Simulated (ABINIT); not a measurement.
# Quasiparticle gap of CaS (Oldhamite) in ABINIT, part 2 of 3

How does a plane-wave GW calculation on CaS (Oldhamite) run from the first input to the gap?

ABINIT 10.8.3; PBE and many-body steps on it, plane waves. Known limits of the many-body steps: not at the basis limit; coarse k mesh.

So far. Step 2 (Ground state): The gap is indirect, with the least direct gap 0.81 eV higher.

The database entry behind the starting cell differs from later determinations by our own check (0.1 to 0.3 % short, probably kX units), so it need not match the best structure at ambient conditions.

## 3. Bands along the symmetry lines

Level of this step: DFT, PBE, plane waves, norm-conserving pseudopotentials (ABINIT).

Levels along a band path, at the cheap level, show where the edges lie and whether the meshes to come will hold them.

Input file run.abi:

```
acell 3*1.0 Angstrom
rprim 
  -0.000000000000 2.843000000000 2.843000000000
  2.843000000000 -0.000000000000 2.843000000000
  2.843000000000 2.843000000000 -0.000000000000
ntypat 2
znucl 20 16
natom 2
typat 1 2
xred 
  0.000000000000 0.000000000000 0.000000000000
  0.500000000000 0.500000000000 0.500000000000
pp_dirpath "pseudos"
pseudos "Ca.upf, S.upf"
ecut 28
iscf -2
irdden 1
kptopt 0
nkpt 50
kpt 
  0.00000000 0.00000000 0.00000000
  0.06250000 0.00000000 0.06250000
  0.12500000 0.00000000 0.12500000
  0.18750000 0.00000000 0.18750000
  0.25000000 0.00000000 0.25000000
  0.31250000 0.00000000 0.31250000
  0.37500000 0.00000000 0.37500000
  0.43750000 0.00000000 0.43750000
  0.50000000 0.00000000 0.50000000
  0.51562500 0.03125000 0.51562500
  0.53125000 0.06250000 0.53125000
  0.54687500 0.09375000 0.54687500
  0.56250000 0.12500000 0.56250000
  0.57812500 0.15625000 0.57812500
  0.59375000 0.18750000 0.59375000
  0.60937500 0.21875000 0.60937500
  0.62500000 0.25000000 0.62500000
  0.37500000 0.37500000 0.75000000
  0.32812500 0.32812500 0.65625000
  0.28125000 0.28125000 0.56250000
  0.23437500 0.23437500 0.46875000
  0.18750000 0.18750000 0.37500000
  0.14062500 0.14062500 0.28125000
  0.09375000 0.09375000 0.18750000
  0.04687500 0.04687500 0.09375000
  0.00000000 0.00000000 0.00000000
  0.06250000 0.06250000 0.06250000
  0.12500000 0.12500000 0.12500000
  0.18750000 0.18750000 0.18750000
  0.25000000 0.25000000 0.25000000
  0.31250000 0.31250000 0.31250000
  0.37500000 0.37500000 0.37500000
  0.43750000 0.43750000 0.43750000
  0.50000000 0.50000000 0.50000000
  0.50000000 0.46875000 0.53125000
  0.50000000 0.43750000 0.56250000
  0.50000000 0.40625000 0.59375000
  0.50000000 0.37500000 0.62500000
  0.50000000 0.34375000 0.65625000
  0.50000000 0.31250000 0.68750000
  0.50000000 0.28125000 0.71875000
  0.50000000 0.25000000 0.75000000
  0.50000000 0.21875000 0.71875000
  0.50000000 0.18750000 0.68750000
  0.50000000 0.15625000 0.65625000
  0.50000000 0.12500000 0.62500000
  0.50000000 0.09375000 0.59375000
  0.50000000 0.06250000 0.56250000
  0.50000000 0.03125000 0.53125000
  0.50000000 0.00000000 0.50000000
istwfk *1
nband 18
nbdbuf 5
tolwfr 1e-07
nstep 50
prtwf 0
prtvol 0
indata_prefix "in"
outdata_prefix "out"
tmpdata_prefix "tmp"
```

On the command line:

```bash
$ OMP_NUM_THREADS=1 mpirun -n 8 abinit run.abi > log
```

Numbers of over 12 decimals in the logs are rounded to 6 here.

Output:

```text
.Version 10.8.3 of ABINIT. v10.8.2 released Aug 2026.

 Symmetries : space group Fm -3 m (#225); Bravais cF (face-center cubic)
[... echo of the input left out ...]
== DATASET  1 ==================================================================
-   mpi_nproc: 8, omp_nthreads: 1 (-1 if OMP is not activated)

--- !DatasetInfo
iteration_state: {dtset: 1, }
dimensions: {natom: 2, nkpt: 50, mband: 18, nsppol: 1, nspinor: 1, nspden: 1, mpw: 2214, }
cutoff_energies: {ecut:  28.0, pawecutdg:  -1.0, }
electrons: {nelect:   1.60000000E+01, charge:   0.00000000E+00, occopt:   1.00000000E+00, tsmear:   1.00000000E-02, }

 Real(R)+Recip(G) space primitive vectors, cartesian coordinates (Bohr,Bohr^-1):
 R(1)=  0.0000000  5.3724914  5.3724914  G(1)= -0.0930667  0.0930667  0.0930667
 R(2)=  5.3724914  0.0000000  5.3724914  G(2)=  0.0930667 -0.0930667  0.0930667
 R(3)=  5.3724914  5.3724914  0.0000000  G(3)=  0.0930667  0.0930667 -0.0930667
 Unit cell volume ucvol=  3.1013957E+02 bohr^3
 Angles (23,13,12)=  6.00000000E+01  6.00000000E+01  6.00000000E+01 degrees

 getcut: wavevector=  0.0000  0.0000  0.0000  ngfft=  40  40  40
         ecut(hartree)=     28.000   => boxcut(ratio)=   2.21017

 getcut : COMMENT -
  Note that boxcut > 2.2 ; recall that boxcut=Gcut(box)/Gcut(sphere) = 2
  is sufficient for exact treatment of convolution.
  Such a large boxcut is a waste : you could raise ecut
  e.g. ecut=   34.193873 Hartrees makes boxcut=2

--- Pseudopotential description ------------------------------------------------
- Ca Generated using ONCVPSP code by D. R. Hamann
- 20.00000  10.00000  171031                  znucl, zion, pspdat
12 -101130 2 -1 1766                          pspcod,pspxc,lmax,lloc,mmax
     nproj     2     2     2
  pspatm : epsatm=   12.33471919
         --- l  ekb(1:nproj) -->
             0   10.063789    0.972391
             1    3.049878    0.471799
             2   -3.406671   -1.078890
 pspatm: atomic psp has been read  and splines computed

- S Generated using ONCVPSP code by D. R. Hamann
- 16.00000   6.00000  171031                  znucl, zion, pspdat
12 -101130 2 -1 1146                          pspcod,pspxc,lmax,lloc,mmax
     nproj     2     2     2
  pspatm : epsatm=    9.01821529
         --- l  ekb(1:nproj) -->
[...]
pspatm: atomic psp has been read  and splines computed

--------------------------------------------------------------------------------

================================================================================
 prteigrs : about to open file out_EIG
 Non-SCF case, kpt    1 (  0.00000  0.00000  0.00000), residuals and eigenvalues=
  6.81E-08  2.74E-08  3.35E-08  8.62E-08  3.47E-08  2.47E-08  5.30E-08  6.38E-08
  5.65E-08  5.96E-08  5.48E-08  8.31E-08  3.62E-08  9.10E-08  2.42E-07  4.33E-05
  8.01E-05  7.26E-04
 -1.2862E+00 -5.8697E-01 -5.8697E-01 -5.8697E-01 -2.6163E-01  1.5493E-01
[...]
6.72E-08  7.76E-08  2.81E-08  8.01E-08  5.86E-08  2.77E-08  2.84E-08  6.22E-08
[...]
7.77E-04  1.21E-03
[...]
Non-SCF case, kpt    3 (  0.12500  0.00000  0.12500), residuals and eigenvalues=
[...]
1.96E-04  4.43E-04
[...]
Non-SCF case, kpt   49 (  0.50000  0.03125  0.53125), residuals and eigenvalues=
[...]
Non-SCF case, kpt   50 (  0.50000  0.00000  0.50000), residuals and eigenvalues=
[...]
1.2520E-01  1.2520E-01  2.4141E-01  3.6073E-01  3.7711E-01  4.0432E-01
  4.0458E-01  4.0458E-01  5.3677E-01  5.8977E-01  6.6897E-01  6.7112E-01

--- !ResultsGS
iteration_state: {dtset: 1, }
comment   : Summary of ground state results
lattice_vectors:
- [ -0.0000000,   5.3724914,   5.3724914, ]
- [  5.3724914,  -0.0000000,   5.3724914, ]
- [  5.3724914,   5.3724914,  -0.0000000, ]
lattice_lengths: [   7.59785,    7.59785,    7.59785, ]
lattice_angles: [ 60.000,  60.000,  60.000, ] # degrees, (23, 13, 12)
lattice_volume:   3.1013957E+02
convergence: {deltae:  0.000E+00, res2:  0.000E+00, residm:  9.986E-08, diffor:  0.000E+00, }
etotal    :  -4.99080441E+01
entropy   :   0.00000000E+00
fermie    :   1.54929128E-01
cartesian_stress_tensor: null
pressure_GPa: null
xred      :
- [  0.0000E+00,   0.0000E+00,   0.0000E+00, Ca]
- [  5.0000E-01,   5.0000E-01,   5.0000E-01,  S]
cartesian_forces: null
force_length_stats: {min: null, max: null, mean: null, }

 Integrated electronic density in atomic spheres:
 ------------------------------------------------
 Atom  Sphere_radius  Integrated_density
[...]
================================================================================

 ----iterations are completed or convergence reached----

 Mean square residual over all n,k,spin=   52.834E-09; max=  99.863E-09
 reduced coordinates (array xred) for    2 atoms
       0.000000000000      0.000000000000      0.000000000000
       0.500000000000      0.500000000000      0.500000000000

 cartesian coordinates (angstrom) at end:
    1      0.000000     0.000000     0.000000
    2      2.843000     2.843000     2.843000
 length scales=  1.889726125908  1.889726125908  1.889726125908 bohr
              =  1.000000000000  1.000000000000  1.000000000000 angstroms
 prteigrs : about to open file out_EIG
 Eigenvalues (hartree) for nkpt=  50  k points:
 kpt#   1, nband= 18, wtk=  1.00000, kpt=  0.0000  0.0000  0.0000 (reduced coord)
[...]
kpt#   2, nband= 18, wtk=  1.00000, kpt=  0.0625  0.0000  0.0625 (reduced coord)
[...]
kpt#   3, nband= 18, wtk=  1.00000, kpt=  0.1250  0.0000  0.1250 (reduced coord)
[...]
kpt#  49, nband= 18, wtk=  1.00000, kpt=  0.5000  0.0313  0.5313 (reduced coord)
[...]
0.66578    0.67841
 kpt#  50, nband= 18, wtk=  1.00000, kpt=  0.5000  0.0000  0.5000 (reduced coord)
  -1.28564   -0.59153   -0.58878   -0.58878   -0.23857    0.07097    0.12520    0.12520
   0.24141    0.36073    0.37711    0.40432    0.40458    0.40458    0.53677    0.58977
   0.66897    0.67112

== END DATASET(S) ==============================================================
================================================================================

 -outvars: echo values of variables after computation  --------
            nband          18
             nkpt          50
          spgroup         225
 [... the other variables as echoed above ...]

 Calculation completed.
```

Elapsed: 9.7 s, on 8 MPI ranks of Arm Neoverse N1, shared host; peak memory 0.49 GiB.

This step gave:

| Quantity | Value |
| --- | --- |
| gap | 2.353 eV |
| k of the valence top | 0, 0, 0 |
| k of the conduction bottom | 0.5, 0, 0.5 |
| least direct gap | 3.162 eV |

The gap is 2.353 eV, as in the run before at this level.

Electronic bands along the path, in eV, zero at the top of the highest filled band; v1 is the highest filled band, c1 the lowest empty one:

```tsv
point	v4	v3	v2	v1	c1	c2	c3	c4
Γ	-11.34	0.00	0.00	0.00	4.16	4.16	4.16	4.18
halfway	-10.92	-1.97	-0.53	-0.53	3.10	5.15	5.21	5.90
X	-10.71	-2.28	-0.81	-0.81	2.35	5.60	6.05	6.79
halfway	-10.68	-2.22	-1.19	-0.88	2.76	5.87	6.41	6.67
U	-10.61	-2.04	-1.87	-1.02	3.68	6.31	6.43	6.44
jump to K	-10.61	-2.04	-1.87	-1.02	3.68	6.31	6.43	6.44
halfway	-10.83	-2.10	-0.90	-0.89	4.63	4.96	5.25	5.84
Γ	-11.34	0.00	0.00	0.00	4.16	4.16	4.16	4.18
halfway	-10.95	-1.83	-0.67	-0.67	4.29	4.97	4.97	6.18
L	-10.52	-3.10	-1.16	-1.16	5.23	6.07	6.20	6.20
halfway	-10.56	-2.64	-1.50	-1.17	4.99	5.31	6.45	6.77
W	-10.59	-1.79	-1.79	-1.55	4.83	4.83	6.01	6.43
halfway	-10.65	-2.16	-1.21	-1.20	3.16	5.83	6.32	6.60
X	-10.71	-2.28	-0.81	-0.81	2.35	5.60	6.05	6.79
```

The electronic bands as a text plot (rows in eV, shown from -8.0 to 4.8 only):

```
    4.5 |++++              +    ++++++++++++++++           +
    4.0 |++++                      +++++++++                +
    3.4 |    +           ++
    2.9 |     ++++     ++                                    ++
    2.4 |         +++++                                        ++
    1.8 |
    1.3 |
    0.8 |
    0.2 |*                            **
   -0.3 | ******                 *****  ****
   -0.8 |  **   ***********   *******    ** ****              ***
   -1.4 |    *         **  ***** **        *    **************
   -1.9 |     **         ***    *           *           *****
   -2.4 |       *********  *****             **       ***    ****
   -3.0 |                                      *******
   -3.5 |
   -4.0 |
   -4.5 |
   -5.1 |
   -5.6 |
   -6.1 |
   -6.7 |
   -7.2 |
   -7.7 |
         Γ           X  U|K            Γ         L        W     X
```

## 4. Empty states on the mesh, 4×4×4 mesh, 268 bands

The sums over transitions need many empty states on a uniform mesh; this step solves for them.

Input file run.abi:

```
acell 3*1.0 Angstrom
rprim 
  -0.000000000000 2.843000000000 2.843000000000
  2.843000000000 -0.000000000000 2.843000000000
  2.843000000000 2.843000000000 -0.000000000000
ntypat 2
znucl 20 16
natom 2
typat 1 2
xred 
  0.000000000000 0.000000000000 0.000000000000
  0.500000000000 0.500000000000 0.500000000000
pp_dirpath "pseudos"
pseudos "Ca.upf, S.upf"
ecut 28
ngkpt 4 4 4
nshiftk 1
shiftk 0 0 0
kptopt 1
chksymbreak 0
irdden 1
istwfk *1
nband 268
prtvol 0
optdriver 6
gwr_task "HDIAGO"
paral_kgb 0
occopt 1
indata_prefix "in"
outdata_prefix "out"
tmpdata_prefix "tmp"
```

Output:

```text
[banner, memory and clock lines left out]
.Version 10.8.3 of ABINIT. v10.8.2 released Aug 2026.

 Symmetries : space group Fm -3 m (#225); Bravais cF (face-center cubic)
[... echo of the input left out ...]
== DATASET  1 ==================================================================
-   mpi_nproc: 8, omp_nthreads: 1 (-1 if OMP is not activated)

--- !DatasetInfo
iteration_state: {dtset: 1, }
dimensions: {natom: 2, nkpt: 8, mband: 268, nsppol: 1, nspinor: 1, nspden: 1, mpw: 2209, }
cutoff_energies: {ecut:  28.0, pawecutdg:  -1.0, }
electrons: {nelect:   1.60000000E+01, charge:   0.00000000E+00, occopt:   1.00000000E+00, tsmear:   1.00000000E-02, }

.Using double precision arithmetic; gwpc =  8

- Reading GS density from: in_DEN

--- Pseudopotential description ------------------------------------------------
- Ca Generated using ONCVPSP code by D. R. Hamann
- 20.00000  10.00000  171031                  znucl, zion, pspdat
12 -101130 2 -1 1766                          pspcod,pspxc,lmax,lloc,mmax
     nproj     2     2     2
  pspatm : epsatm=   12.33471919
         --- l  ekb(1:nproj) -->
             0   10.063789    0.972391
             1    3.049878    0.471799
             2   -3.406671   -1.078890
 pspatm: atomic psp has been read  and splines computed

- S Generated using ONCVPSP code by D. R. Hamann
- 16.00000   6.00000  171031                  znucl, zion, pspdat
12 -101130 2 -1 1146                          pspcod,pspxc,lmax,lloc,mmax
     nproj     2     2     2
  pspatm : epsatm=    9.01821529
         --- l  ekb(1:nproj) -->
             0    6.763951    0.574108
             1    3.227080    0.887329
             2   -3.547662   -0.986524
 pspatm: atomic psp has been read  and splines computed

   3.41646952E+02                                ecore*ucvol(ha*bohr**3)

 Total charge density [el/Bohr^3]
)     Maximum=    7.5583E-01  at reduced coord.    0.0750    0.9000    0.9750
)     Minimum=    1.0309E-03  at reduced coord.    0.5000    0.5000    0.5000
   Integrated=    1.6000E+01

 === KS gaps after direct diagonalization ===
 Indirect band gap semiconductor
 Fundamental gap:     2.353 (eV)
   VBM:     4.216 (eV) at k: [ 0.0000E+00,  0.0000E+00,  0.0000E+00]
   CBM:     6.569 (eV) at k: [ 5.0000E-01,  5.0000E-01,  0.0000E+00]
 Direct gap:         3.162 (eV) at k: [ 5.0000E-01,  5.0000E-01,  0.0000E+00]

== END DATASET(S) ==============================================================

 -outvars: echo values of variables after computation  --------
           etotal      0.0000000000E+00
            nband         268
             nkpt           8
          spgroup         225
 [... the other variables as echoed above ...]

 Calculation completed.
```

Run time: 22 s. Hardware: 8 MPI ranks; peak memory 2.6 GiB; 3 min of CPU time.

This step gave:

```yaml
gap: 2.353 eV
k_of_the_valence_top: 0, 0, 0
k_of_the_conduction_bottom: 0.5, 0.5, 0
least_direct_gap: 3.162 eV
k_points_computed: 8
lowest_point_of_the_top_converged_band_above_the_valence_top: 165.6358 eV
```

On this mesh the gap is 2.353 eV.

## 5. Screening, 4×4×4 mesh, 260 bands, screening to 244.9 eV

The RPA dielectric matrix is built and inverted for each q.

This step: RPA screening on PBE, plane waves, norm-conserving pseudopotentials.

run.abi: that of step 4 with these lines changed.

```diff
@@ -20,10 +20,11 @@
 chksymbreak 0
-irdden 1
 istwfk *1
-nband 268
-prtvol 0
-optdriver 6
-gwr_task "HDIAGO"
-paral_kgb 0
 occopt 1
+irdwfk 1
+optdriver 3
+nband 260
+ecuteps 9
+inclvkb 2
+awtr 1
+symchi 1
 indata_prefix "in"
```

Output:

```text
.Version 10.8.3 of ABINIT. v10.8.2 released Aug 2026.

 Symmetries : space group Fm -3 m (#225); Bravais cF (face-center cubic)
[... echo of the input left out ...]
== DATASET  1 ==================================================================
-   mpi_nproc: 8, omp_nthreads: 1 (-1 if OMP is not activated)

--- !DatasetInfo
iteration_state: {dtset: 1, }
dimensions: {natom: 2, nkpt: 8, mband: 260, nsppol: 1, nspinor: 1, nspden: 1, mpw: 2209, }
cutoff_energies: {ecut:  28.0, pawecutdg:  -1.0, }
electrons: {nelect:   1.60000000E+01, charge:   0.00000000E+00, occopt:   1.00000000E+00, tsmear:   1.00000000E-02, }

 SCREENING: Calculation of the susceptibility and dielectric matrices

 Based on a program developped by R.W. Godby, V. Olevano, G. Onida, and L. Reining.
 Incorporated in ABINIT by V. Olevano, G.-M. Rignanese, and M. Torrent.
.Using double precision arithmetic ; gwpc =  8

[... cell and pseudopotentials left out ...]
--------------------------------------------------------------------------------

 ==== K-mesh for the wavefunctions ====
 Number of points in the irreducible wedge :     8
[... list of points left out ...]
 Together with 48 symmetry operations and time-reversal symmetry
 yields    64 points in the full Brillouin Zone.

 ==== Q-mesh for the screening function ====
 Number of points in the irreducible wedge :     8
[... list of points left out ...]
 Together with 48 symmetry operations and time-reversal symmetry
 yields    64 points in the full Brillouin Zone.

 setmesh: FFT mesh size selected  =    30x   30x   30
          total number of points  =        27000

 vcoul_init : cutoff-mode = AUXILIARY_FUNCTION
 q-points for optical limit:   1
     1)      0.000010    0.000020    0.000030

- screening: taking advantage of time-reversal symmetry
- Maximum band index for partially occupied states nbvw = 8
- Remaining bands to be divided among processors   nbcw = 252
- Number of bands treated by each node ~31

 Number of electrons calculated from density =   16.0000; Expected =   16.0000
 average of density, n =  0.051590
 r_s =    1.6664
 omega_plasma =   21.9097 [eV]

 calculating chi0 at frequencies [eV] :
  1    0.000000E+00    0.000000E+00
  2    0.000000E+00    2.190973E+01

--------------------------------------------------------------------------------
  q-point number  1        q = ( 0.000000, 0.000000, 0.000000) [r.l.u.]
--------------------------------------------------------------------------------
[... chi0 elements left out ...]
 For q-point:  0.000010 0.000020 0.000030
  dielectric constant =   5.0397
  dielectric constant without local fields =   5.9051

  Average fulfillment of the sum rule on Im[epsilon] for q-point    1 :     85.44  [%]
[... wings left out ...]
  q-point number  2        q = ( 0.250000, 0.000000, 0.000000) [r.l.u.]
--------------------------------------------------------------------------------
[... chi0 elements left out ...]
  Average fulfillment of the sum rule on Im[epsilon] for q-point    2 :     86.91  [%]

 [... 6 further q-points ...]
```

It took 1.7 min on 8 MPI ranks; peak memory 1.9 GiB; 14 min of CPU time.

Numbers from this step:

```yaml
eps_infinity_with_local_fields_on_this_mesh_along_the_program_s_q_direction: 5.040
the_same_without_local_fields: 5.905
plasma_frequency: 21.91 eV
plane_waves_in_the_screening_matrix: 411
```

Local fields lower ε∞ by 15 %. On a Γ-centred mesh this coarse the value itself is usually too large, while a short band sum pulls it down.

(Continued in part 3 of 3.)

[Paths, hosts, dates, memory and timing lines, banners, echoed tables and standing remarks are left out of the program output.]

[Logs are printed without paths, hosts, clocks, repeated set-up lines and the standing remarks that a program may print on its own settings, such as how far it seeks lower states.]

[Runs of the session that timed out or met a known fault of the program may be left out.]

[Hosts, paths, dates, database ids (printed as entryN), source tags and the programs' standing remarks are cut or masked in the printed files.]

[G0W0 gaps are taken among the corrected bands and points alone; a level outside them can change the order at an edge.]

[Where the unnamed code stands beside ABINIT at settings called matched, ABINIT's density can come from a denser mesh and the files from another edition; pairs whose starting gaps differed by over 0.03 eV were left out, so agreement reads better than it is.]
